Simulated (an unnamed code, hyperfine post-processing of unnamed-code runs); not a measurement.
# 23Na NMR of paramagnetic NaCoF3

Wanted: contact shifts and dipolar anisotropies of 23Na and 19F in paramagnetic NaCoF3 at 320 K.

Main program and level: unnamed code; DFT, PBEsol+U, plane-wave PAW, default files (PAW set soft_2), collinear spin, scalar-relativistic.

## 1. Set-up

It takes space group Cmcm (No. 63, orthorhombic). Conventional cell: a = 3.043 Å, b = 9.906 Å, c = 7.436 Å, α = 90.00°, β = 90.00°, γ = 90.00°. Nearest to Co lie 6 F at 2.01 to 2.05 Å. Nearest to Na lie 8 F at 2.27 to 2.58 Å. Nearest to F lie 2 Co at 2.05 Å and 3 Na at 2.39 to 2.58 Å. F has 2 Co at 2.01 Å and 2 Na at 2.27 Å nearest. Farther neighbours and most contacts between anions are not listed.

The cell is a computed entry of the Materials Project; it need not be the form that is stable at ambient conditions. The atoms were relaxed beforehand at this level of theory at fixed cell, with all moments parallel.

## 2. The ferromagnetic state

The hyperfine field is read from the state with all Co moments parallel, which stands for the saturated paramagnet. A Hubbard U holds the open shell closer to the ion than the plain functional does, which changes how much spin reaches the ligands.

Input file input.yaml:

```yaml
crystal:
  lattice:
    - [1.52143124, -4.95286467, 0.0]
    - [1.52143124, 4.95286467, 0.0]
    - [0.0, 0.0, 7.43604541]
  atoms:
    - { symbol: Co, position: [0.0, 0.0, 0.0], spin: 3.0 }
    - { symbol: Co, position: [0.0, 0.0, 0.5], spin: 3.0 }
    - { symbol: Na, position: [0.2515454239, 0.7484545761, 0.75] }
    - { symbol: Na, position: [0.7484545761, 0.2515454239, 0.25] }
    - { symbol: F, position: [0.6318064214, 0.3681935786, 0.9403504303] }
    - { symbol: F, position: [0.3681935786, 0.6318064214, 0.0596495697] }
    - { symbol: F, position: [0.6318064214, 0.3681935786, 0.5596495697] }
    - { symbol: F, position: [0.3681935786, 0.6318064214, 0.4403504303] }
    - { symbol: F, position: [0.9221397115, 0.0778602885, 0.75] }
    - { symbol: F, position: [0.0778602885, 0.9221397115, 0.25] }
magnetization:
  spin_polarized: true
kpoints:
  mp_grid: { grid: [7, 7, 3] }
scf:
  lower_state_search: "off"
  occupations: { method: fermi_dirac, width: 0.02 }
hamiltonian:
  xc: pbesol
  hubbard: [{ species: Co, l: d, u_eff: 3.3 }]
output:
  efg:
    contact_densities: true
    quadrupole_moments_barn: { Co: 0.42, Na: 0.104 }
  forces: false
  write_density: true
  write_potential: true
  elf: true
  volumetric_format: npy
```

Run with:

```sh
dft run input.yaml --threads 4 --pin off --max-ram 8192MiB --backend cpu --events-out ev --progress --plain --runs-dir out
```

Numbers of over 12 decimals in the logs are rounded to 6 here.

Output:

```text
[a pick of lines, long numbers rounded; other set-up, energy and force rows are left out]
Functional definition: PBEsol
Crystal: 10 atoms, lattice volume = 112.068 Å³
Basis set: ecut = 420 eV, 2197 PW (Γ)
Symmetry: 8 space group operations
Magnetic group: BNS 63.457 (UNI 555), of the structure as read, at distance tolerance 4.8e-5 Å
k-points: 32 of 147
Functional: x = pbesol(κ = 0.804, μ = 0.123457), c = pbesol(β = 0.046)
SCF iter   1: F=—  HF=-17986.032482 eV  |F-HF|=—  |Δ(HF+E_count)|=         —  Δρ=4.74e-1 (↑1.73e-1 ↓4.74e-1)  dr2=3.55e2  dr2_m=3.03e1  M=1.579 μB ∫|m|=1.581 μB  β_m=0.30  ethr=3.10e-3  ⟨swp⟩=6.0  Hψ=14086  notcnv=0  defer=3
preconditioner: auto → Kerker (q_TF=auto, 2.650 Å⁻¹)  [metal: Δε(μ)=0.001 eV  Ē_g=18.731 eV  σ=0.020 eV  W_gap=0.01  n_scr=30 (ndim 8)  ℏωp=30.2 eV  f_vac=0.000  D(μ)=18.93/eV (n_scr^D=330)]
SCF iter   2: F=—  HF=-17942.566398 eV  |F-HF|=—  |Δ(HF+E_count)|=    4.35e1  Δρ=7.49e-2 (↑6.86e-2 ↓7.49e-2)  dr2=7.44e0  dr2_m=3.89e-1  M=6.000 μB ∫|m|=6.013 μB  β_m=0.30  ethr=3.10e-3  ⟨swp⟩=4.0  Hψ=9970  notcnv=0  defer=286
SCF iter   3: F=—  HF=-17940.852425 eV  |F-HF|=—  |Δ(HF+E_count)|=    1.71e0  Δρ=5.42e-2 (↑3.60e-2 ↓5.42e-2)  dr2=3.14e0  dr2_m=4.72e-1  M=6.000 μB ∫|m|=6.017 μB  β_m=0.30  ethr=3.10e-3  ⟨swp⟩=2.5  Hψ=7937  notcnv=0  defer=455
SCF iter   4: F=—  HF=-17941.504959 eV  |F-HF|=—  |Δ(HF+E_count)|=   6.53e-1  Δρ=3.09e-2 (↑2.19e-2 ↓3.09e-2)  dr2=8.65e-1  dr2_m=4.54e-1  M=6.000 μB ∫|m|=6.030 μB  β_m=0.30  ethr=3.10e-3  ⟨swp⟩=2.9  Hψ=7591  notcnv=0  defer=455
SCF iter   5: F=—  HF=-17942.161893 eV  |F-HF|=—  |Δ(HF+E_count)|=   6.57e-1  Δρ=2.52e-2 (↑1.17e-2 ↓2.52e-2)  dr2=4.22e-1  dr2_m=2.64e-1  M=6.000 μB ∫|m|=6.041 μB  β_m=0.57  ethr=9.20e-4  ⟨swp⟩=2.6  Hψ=6494  notcnv=0  defer=454
SCF iter   6: F=—  HF=-17943.219488 eV  |F-HF|=—  |Δ(HF+E_count)|=    1.06e0  Δρ=8.39e-3 (↑6.05e-3 ↓8.39e-3)  dr2=1.75e-1  dr2_m=2.32e-2  M=6.000 μB ∫|m|=6.043 μB  β_m=0.66  ethr=4.49e-4  ⟨swp⟩=2.9  Hψ=7143  notcnv=0  defer=437
SCF iter   7: F=—  HF=-17943.272427 eV  |F-HF|=—  |Δ(HF+E_count)|=   5.29e-2  Δρ=5.08e-3 (↑2.45e-3 ↓5.08e-3)  dr2=8.09e-2  dr2_m=5.02e-3  M=6.000 μB ∫|m|=6.044 μB  β_m=0.83  ethr=1.86e-4  ⟨swp⟩=2.4  Hψ=5678  notcnv=0  defer=436
SCF iter   8: F=—  HF=-17943.270188 eV  |F-HF|=—  |Δ(HF+E_count)|=   2.24e-3  Δρ=2.64e-3 (↑1.85e-3 ↓2.64e-3)  dr2=2.72e-2  dr2_m=8.62e-4  M=6.000 μB ∫|m|=6.041 μB  β_m=0.91  ethr=8.61e-5  ⟨swp⟩=2.7  Hψ=5605  notcnv=0  defer=436
SCF iter   9: F=—  HF=-17943.267549 eV  |F-HF|=—  |Δ(HF+E_count)|=   2.64e-3  Δρ=1.43e-3 (↑1.27e-3 ↓1.43e-3)  dr2=6.55e-3  dr2_m=1.31e-4  M=6.000 μB ∫|m|=6.041 μB  β_m=0.86  ethr=2.89e-5  ⟨swp⟩=2.6  Hψ=6628  notcnv=0  defer=437
SCF iter  10: F=—  HF=-17943.266210 eV  |F-HF|=—  |Δ(HF+E_count)|=   1.34e-3  Δρ=3.82e-4 (↑3.27e-4 ↓3.82e-4)  dr2=5.46e-4  dr2_m=1.22e-5  M=6.000 μB ∫|m|=6.041 μB  β_m=0.93  ethr=6.96e-6  ⟨swp⟩=2.2  Hψ=6719  notcnv=0  defer=437
SCF iter  11: F=—  HF=-17943.266458 eV  |F-HF|=—  |Δ(HF+E_count)|=   2.48e-4  Δρ=2.51e-4 (↑2.24e-4 ↓2.51e-4)  dr2=2.93e-4  dr2_m=2.73e-6  M=6.000 μB ∫|m|=6.041 μB  β_m=0.96  ethr=5.81e-7  ⟨swp⟩=2.0  Hψ=5397  notcnv=0  defer=437
SCF iter  12: F=—  HF=-17943.266463 eV  |F-HF|=—  |Δ(HF+E_count)|=   4.85e-6  Δρ=1.56e-4 (↑1.24e-4 ↓1.56e-4)  dr2=8.35e-5  dr2_m=3.28e-6  M=6.000 μB ∫|m|=6.041 μB  β_m=0.98  ethr=3.12e-7  ⟨swp⟩=2.2  Hψ=5354  notcnv=0  defer=437
SCF iter  13: F=—  HF=-17943.266457 eV  |F-HF|=—  |Δ(HF+E_count)|=   6.09e-6  Δρ=8.21e-5 (↑4.45e-5 ↓8.21e-5)  dr2=1.53e-5  dr2_m=9.62e-7  M=6.000 μB ∫|m|=6.041 μB  β_m=0.99  ethr=8.89e-8  ⟨swp⟩=2.0  Hψ=5384  notcnv=0  defer=437
SCF iter  14: F=—  HF=-17943.266461 eV  |F-HF|=—  |Δ(HF+E_count)|=   4.53e-6  Δρ=5.04e-5 (↑4.36e-5 ↓5.04e-5)  dr2=6.59e-6  dr2_m=1.56e-7  M=6.000 μB ∫|m|=6.041 μB  β_m=0.91  ethr=1.62e-8  ⟨swp⟩=2.0  Hψ=5660  notcnv=0  defer=437
SCF iter  15: F=—  HF=-17943.266461 eV  |F-HF|=—  |Δ(HF+E_count)|=   6.45e-7  Δρ=1.90e-5 (↑1.08e-5 ↓1.90e-5)  dr2=6.27e-7  dr2_m=4.88e-8  M=6.000 μB ∫|m|=6.041 μB  β_m=0.92  ethr=7.01e-9  ⟨swp⟩=2.0  Hψ=6251  notcnv=0  defer=437
SCF iter  16: F=—  HF=-17943.266461 eV  |F-HF|=—  |Δ(HF+E_count)|=   4.82e-7  Δρ=1.44e-5 (↑8.27e-6 ↓1.44e-5)  dr2=2.51e-7  dr2_m=2.92e-8  M=6.000 μB ∫|m|=6.041 μB  β_m=0.96  ethr=6.67e-10  ⟨swp⟩=2.0  Hψ=6411  notcnv=0  defer=437
SCF iter  17: F=—  HF=-17943.266462 eV  |F-HF|=—  |Δ(HF+E_count)|=   4.60e-7  Δρ=1.02e-5 (↑7.02e-6 ↓1.02e-5)  dr2=1.41e-7  dr2_m=1.32e-8  M=6.000 μB ∫|m|=6.041 μB  β_m=0.93  ethr=2.67e-10  ⟨swp⟩=2.0  Hψ=6411  notcnv=0  defer=437
SCF iter  18: F=-17943.266462 eV  HF=-17943.266462 eV  |F-HF|=1.10e-8  |Δ(HF+E_count)|=   2.03e-7  Δρ=4.50e-6 (↑1.47e-6 ↓4.50e-6)  dr2=2.10e-8  dr2_m=3.97e-9  M=6.000 μB ∫|m|=6.041 μB  ethr=1.06e-10  ⟨swp⟩=10.5  Hψ=13657  notcnv=0
SCF 1 converged in 18 iterations: F = -17943.266462 eV  dr2 = 2.10e-8
SCF converged after 18 iterations
Magnetization: 6.0000 μB (50.0000 up, 44.0000 down)
Absolute magnetization: 6.0370 μB (∫|ρ↑−ρ↓|, with the PAW one-centre terms)
Per-site moments (μB) at R_I (Å): [(2.584589, 0.830219), (2.584589, 0.830219), (0.00107985, 0.937962), (0.00107985, 0.937962), (0.068915, 0.847001), (0.068915, 0.847001), (0.068915, 0.847001), (0.068915, 0.847001), (0.069380, 0.830219), (0.069380, 0.830219)]
Free energy (F): -17943.266462 eV
Fermi energy:    6.944663 eV
--- PAW observables at the nuclei: V_zz in 10²¹ V/m², potentials from the cell's mean, atoms counted from 1 ---
  atom   1  Co V_zz =   -13.479817   η = 0.3811   by run symmetry: allowed   C_q = -136.8950 MHz
            electrostatic potential = -3380.135299 V   contact ρ = 114418.900180 e/Å³   contact ρ_s (e/Å³): all electrons -3.319599, valence +3.897577
  atom   2  Co V_zz =   -13.479817   η = 0.3811   by run symmetry: allowed   C_q = -136.8950 MHz
            electrostatic potential = -3380.135299 V   contact ρ = 114418.900180 e/Å³   contact ρ_s (e/Å³): all electrons -3.319599, valence +3.897577
  atom   3  Na V_zz =    +0.222134   η = 0.1487   by run symmetry: allowed   C_q = +0.5586 MHz
            electrostatic potential = -979.011497 V   contact ρ = 5875.755366 e/Å³   contact ρ_s (e/Å³): all electrons +0.038378, valence +0.037836
  atom   4  Na V_zz =    +0.222134   η = 0.1487   by run symmetry: allowed   C_q = +0.5586 MHz
            electrostatic potential = -979.011497 V   contact ρ = 5875.755366 e/Å³   contact ρ_s (e/Å³): all electrons +0.038378, valence +0.037836
  atom   5  F  V_zz =    -5.594213   η = 0.6137   by run symmetry: allowed
            electrostatic potential = -736.878744 V   contact ρ = 3109.247237 e/Å³   contact ρ_s (e/Å³): all electrons +0.712730, valence +0.884019
  atom   6  F  V_zz =    -5.594213   η = 0.6137   by run symmetry: allowed
            electrostatic potential = -736.878744 V   contact ρ = 3109.247237 e/Å³   contact ρ_s (e/Å³): all electrons +0.712730, valence +0.884019
  atom   7  F  V_zz =    -5.594213   η = 0.6137   by run symmetry: allowed
            electrostatic potential = -736.878744 V   contact ρ = 3109.247237 e/Å³   contact ρ_s (e/Å³): all electrons +0.712730, valence +0.884019
  atom   8  F  V_zz =    -5.594213   η = 0.6137   by run symmetry: allowed
            electrostatic potential = -736.878744 V   contact ρ = 3109.247237 e/Å³   contact ρ_s (e/Å³): all electrons +0.712730, valence +0.884019
  atom   9  F  V_zz =    +7.103374   η = 0.3354   by run symmetry: allowed
            electrostatic potential = -736.704041 V   contact ρ = 3108.900941 e/Å³   contact ρ_s (e/Å³): all electrons +0.720201, valence +0.892205
  atom  10  F  V_zz =    +7.103374   η = 0.3354   by run symmetry: allowed
            electrostatic potential = -736.704041 V   contact ρ = 3108.900941 e/Å³   contact ρ_s (e/Å³): all electrons +0.720201, valence +0.892205
--- Band table (eV; the first three rows and the last of 64) ---
  k-point 0 ↑: bands = ["-89.7756", "-89.7754", "-53.6611", "-53.6593", "-53.3990", "-53.3989", "-52.5025", "-52.5023", "-43.3543", "-43.3536", "-17.0071", "-16.7348", "-16.7035", "-16.5228", "-16.3040", "-16.1663", "-15.3964", "-15.3891", "-15.3870", "-15.3015", "-15.2808", "-15.2350", "-0.9285", "-0.3554", "-0.1139", "0.0875", "0.1325", "0.2599", "0.6130", "1.0830", "1.5031", "1.5605", "1.7403", "1.8247", "1.8254", "1.9913", "2.3175", "2.7030", "2.8759", "2.9440", "3.0441", "3.1461", "3.1819", "3.4069", "3.7679", "3.9804", "4.4080", "4.7894", "4.8198", "4.9457", "9.3125", "12.5249", "13.2873", "14.7446", "16.2026", "16.5922", "16.9748", "18.0172", "18.5508", "18.6656"]
  k-point 1 ↑: bands = ["-89.7755", "-89.7754", "-53.6606", "-53.6597", "-53.3989", "-53.3989", "-52.5025", "-52.5024", "-43.3541", "-43.3538", "-16.9570", "-16.8387", "-16.6302", "-16.5573", "-16.2666", "-16.1983", "-15.3886", "-15.3875", "-15.3663", "-15.3087", "-15.2821", "-15.2488", "-0.6668", "-0.2983", "-0.1800", "0.0149", "0.0987", "0.1211", "0.4532", "0.9547", "1.1900", "1.4742", "1.7877", "2.1598", "2.2800", "2.2812", "2.3073", "2.3747", "2.9325", "2.9475", "3.0237", "3.1403", "3.1482", "3.2879", "3.9459", "3.9838", "4.4078", "4.7148", "4.7973", "4.8124", "9.8653", "11.2090", "14.3404", "15.4273", "15.4402", "16.6965", "16.8793", "17.0343", "18.4474", "19.0602"]
  k-point 2 ↑: bands = ["-89.7753", "-89.7752", "-53.6609", "-53.6590", "-53.4024", "-53.4023", "-52.5020", "-52.5019", "-43.3523", "-43.3517", "-16.9739", "-16.7008", "-16.6365", "-16.4837", "-16.3374", "-16.1697", "-15.4076", "-15.3888", "-15.3715", "-15.3245", "-15.2902", "-15.2659", "-0.9004", "-0.1563", "0.0799", "0.0861", "0.1980", "0.3276", "0.6180", "0.6413", "1.3468", "1.5157", "1.5227", "1.6239", "1.9829", "2.0329", "2.0343", "2.4969", "2.5569", "2.8272", "3.2104", "3.3082", "3.3574", "3.5228", "3.7151", "3.8952", "4.3548", "4.6629", "4.7258", "5.0100", "9.9810", "12.9187", "13.6018", "15.0740", "16.5539", "16.8089", "17.1443", "18.1932", "18.5587", "18.7385"]
  k-point 31 ↓: bands = ["-86.4999", "-86.4999", "-50.1627", "-50.1614", "-50.0780", "-50.0780", "-49.7060", "-49.7058", "-43.3529", "-43.3526", "-16.8539", "-16.7072", "-16.3621", "-16.3262", "-16.2011", "-16.1562", "-15.3871", "-15.3861", "-15.3590", "-15.2823", "-15.2539", "-15.2348", "-0.0047", "0.2125", "0.8479", "0.8747", "1.0413", "1.2824", "1.9622", "2.0061", "2.0418", "2.1071", "2.2197", "2.2299", "2.3830", "2.7489", "2.8135", "2.8642", "2.8994", "2.9092", "5.1022", "5.2075", "5.4044", "5.4227", "8.6173", "8.7586", "9.2012", "9.4578", "9.9547", "9.9604", "11.6426", "12.6856", "12.9448", "13.7685", "15.4753", "16.0712", "18.0286", "18.4674", "19.0092", "19.1421"]
Occupation matrices written to <dir>
```

The job ended after 11 s (4 threads of Arm Neoverse V2, shared host; peak memory 0.75 GiB; 40 s of CPU time).

The cell holds 6.00 μB on 2 Co, so S = 1.50. The contact field is B = (2μ₀/3) μB ρ_s, 7.769 T for 1 e/Å³, and A_iso = γB/(2πS) sums over all ions. The valence part leaves out the polarisation of the shells that the files keep in the core (H has none; for Li and Na most or all inner electrons count as valence):

```
site  atom  atoms in cell                                                  links to Co  field (T)  valence part (T)  A_iso (MHz)
  Na     3              2  10 Co through links of 88 to 95° (8), 107° (4) and 156° (4)      0.298             0.294         2.24
F(1)     5              4                                     bonded to 2 Co at 2.05 Å       5.54              6.87          148
F(2)     9              2                                     bonded to 2 Co at 2.01 Å       5.60              6.93          150
```

Spin density in the bc plane of the conventional cell at fractional x = 0.000, with atoms of Co and Na and F within 0.2 Å of it.

Ten even steps from '0' (-0.01 × 1e0 e/Å³) to '9' (8.21 × 1e0 e/Å³), each cell a mean:
```
5000000000000000000000000003
0000000000000000000000000000
0000000000000000000000000000
0000000000000000000000000000
0000000000000000000000000000
0000000000000000000000000000
0000000000000000000000000000
0000000000000000000000000000
0000000000000000000000000000
5000000000000000000000000003
9100000000000000000000000005
2000000000000000000000000000
0000000000000000000000000000
0000000000000000000000000000
0000000000000000000000000000
0000000000000000000000000000
0000000000000000000000000000
0000000000000000000000000000
0000000000000000000000000000
2000000000000000000000000000
9100000000000000000000000005
```
Columns run along b (9.9 Å), rows up along c (7.4 Å), edges of the conventional cell, whose origin can differ from the input's. Atoms in or near the plane, at fractional coordinates: Co at (0.00, 0.50), Co at (0.00, 0.00), Na at (0.75, 0.25), Na at (0.25, 0.75), F at (0.37, 0.44), F at (0.63, 0.56), F at (0.37, 0.06), F at (0.63, 0.94), F at (0.08, 0.25), F at (0.92, 0.75).

## 3. One ion reversed at a time

Above the ordering point the moments are not free: their couplings set the Weiss constant, which scales every shift. Reversing one ion measures these couplings, and shows at once how much of each shift that ion sends.

input.yaml: that of step 2 with these lines changed.

```diff
@@ -6,4 +6,4 @@
   atoms:
-    - { symbol: Co, position: [0.0, 0.0, 0.0], spin: 3.0 }
-    - { symbol: Co, position: [0.0, 0.0, 0.5], spin: 3.0 }
+    - { symbol: Co, position: [0.0, 0.0, 0.0], spin: -2.6 }
+    - { symbol: Co, position: [0.0, 0.0, 0.5], spin: 2.6 }
     - { symbol: Na, position: [0.2515454239, 0.7484545761, 0.75] }
@@ -31,5 +31 @@
   forces: false
-  write_density: true
-  write_potential: true
-  elf: true
-  volumetric_format: npy
```

Output:

```text
[a pick of lines, long numbers rounded; other set-up, energy and force rows are left out]
[...]
atom   1  Co V_zz =   -13.650076   η = 0.3687   by run symmetry: allowed   C_q = -138.6241 MHz
[...]
atom   2  Co V_zz =   -13.650096   η = 0.3687   by run symmetry: allowed   C_q = -138.6243 MHz
[...]
atom   3  Na V_zz =    +0.224367   η = 0.1439   by run symmetry: allowed   C_q = +0.5642 MHz
[...]
atom   4  Na V_zz =    +0.224367   η = 0.1439   by run symmetry: allowed   C_q = +0.5642 MHz
[...]
atom   5  F  V_zz =    -5.618664   η = 0.6123   by run symmetry: allowed
[...]
atom   6  F  V_zz =    -5.618664   η = 0.6123   by run symmetry: allowed
[...]
atom   7  F  V_zz =    -5.618619   η = 0.6123   by run symmetry: allowed
[...]
atom   8  F  V_zz =    -5.618619   η = 0.6123   by run symmetry: allowed
[...]
atom   9  F  V_zz =    +7.348993   η = 0.2930   by run symmetry: allowed
[...]
atom  10  F  V_zz =    +7.348993   η = 0.2930   by run symmetry: allowed
[...]
Occupation matrices written to <dir>
```

It took 17 s on 4 threads; peak memory 0.85 GiB; 64 s of CPU time.

The parallel state has -17943.2665 eV at zero smearing. Each flip reverses one ion with all its periodic images. It gives an energy and, by half the change of the contact field, the share of that set of ions in each shift at 320 K (ppm; atoms of one site can get unlike shares):

| atom reversed | energy (eV) | change (meV) | Na | F(1) | F(2) |
| --- | --- | --- | --- | --- | --- |
| Co1 | -17943.2794 | -12.9 | 522 | 289 / 19100 | 9790 |

In mean-field theory Θ = ΔE (S + 1) / (6 S k_B): Θ = -42 K. Couplings between an ion and its own images are missing, and in this cell images lie no farther than 1.2 times the shortest distance between magnetic ions, so couplings that may matter are lost and this Θ is not relied on. Θ = 0 is used for the shifts.

## 4. Other levels of theory

Spin transfer to the ligands hangs on how far the functional delocalises the open shell, so other levels show how much the fields depend on it.

Contact fields (T) with all moments parallel; times on 4 threads of Arm Neoverse V2, shared host. Each level takes the cutoff that its files ask for.

| level | moment (μB) | time | Na | F(1) | F(2) |
| --- | --- | --- | --- | --- | --- |
| PBEsol +U Co 3.3 eV | 6.00 | 11 s | 0.298 | 5.54 | 5.60 |
| PBEsol +U Co 3 eV | 6.00 | 9.2 s | 0.303 | 5.60 | 5.66 |
| r2SCAN +U Co 2 eV | 6.00 | 26 s | 0.236 | 6.02 | 5.99 |

## 5. From fields to shifts

The shift is δ = B · g μB (S + 1) / (3 k_B (T − Θ)) with g = 2; at 320 K and Θ = 0 K one tesla gives 3499 ppm. The anisotropy is a sum over point dipoles on the Co ions, scaled alike; on atoms bound to Co, spin in their own p shell adds an anisotropy that this leaves out.

```csv
site,nucleus,δ_iso (ppm),with the calculated Θ,reduced anisotropy (ppm),asymmetry
Na,23Na,1040,923,913,0.58
F(1),19F,19400,17100,-1960,0.22
F(2),19F,19600,17300,3470,0.03
```

The reduced anisotropy is δ_zz − δ_iso, with zz the principal value farthest from δ_iso. The Weiss constant adds its own doubt: exchange couplings from semilocal functionals with a U can miss even their sign, and a Θ lower by 100 K would lower every shift by 24 %.

23Na MAS at 4.7 T (53.0 MHz), 40 kHz, 320 K; contact and dipolar shift alone, no orbital or quadrupolar part; lines under 1.5 % of the strongest are left out. Lines of the NMR spectrum (strongest = 100):

```
position (ppm)      label  intensity
         287.9      Na -1         13
        1043.2  Na centre        100
        1798.4      Na +1         11
        2553.6      Na +2        2.5
```

## 6. Summary of results

| Item | Value |
| --- | --- |
| spin of Co | 1.50 |
| Weiss constant, mean field (rough, not used) | -42 K |
| 23Na contact shift at 320 K, Θ = 0 K | 1040 ppm |
| 19F contact shift at 320 K, Θ = 0 K | 19400, 19600 ppm |

In words: At 320 K the Co moments shift 23Na on Na by 1040 ppm, 19F on F(1) by 19400 ppm and 19F on F(2) by 19600 ppm, scaled with a pure Curie law. No measured Weiss constant is at hand, and the one from single flips is too rough to scale with, so the shifts are given for a pure Curie law; each 30 K of Θ would move them by about 9 %. The calculated Θ of -42 K would multiply them by 0.88. Over the levels shown that keep the moment, the field at Na runs from 0.236 T (r2SCAN +U Co 2 eV) to 0.303 T (PBEsol +U Co 3 eV). 2 further runs of this session (trial settings, or flips that did not finish) are not shown. All this holds only well above the ordering temperature and the strongest exchange, neither of which is computed. The orbital (chemical) shift and the pseudocontact shift from g anisotropy are not included. The moment is taken as spin only; Co in this state can carry an orbital part, which raises the real effective moment. For anions bound to the magnetic ion the point-dipole anisotropy lacks the spin in their own p orbitals, and their lines are broad and relax fast. The dipole sum is for a spherical crystallite; bulk susceptibility, which broadens real lines, and quadrupolar couplings are left out.

[Logs are printed without paths, hosts, clocks, repeated set-up lines and the standing remarks that a program may print on its own settings, such as how far it seeks lower states.]

[Hosts, paths, dates, database ids (printed as entryN), source tags and the programs' standing remarks are cut or masked in the printed files.]
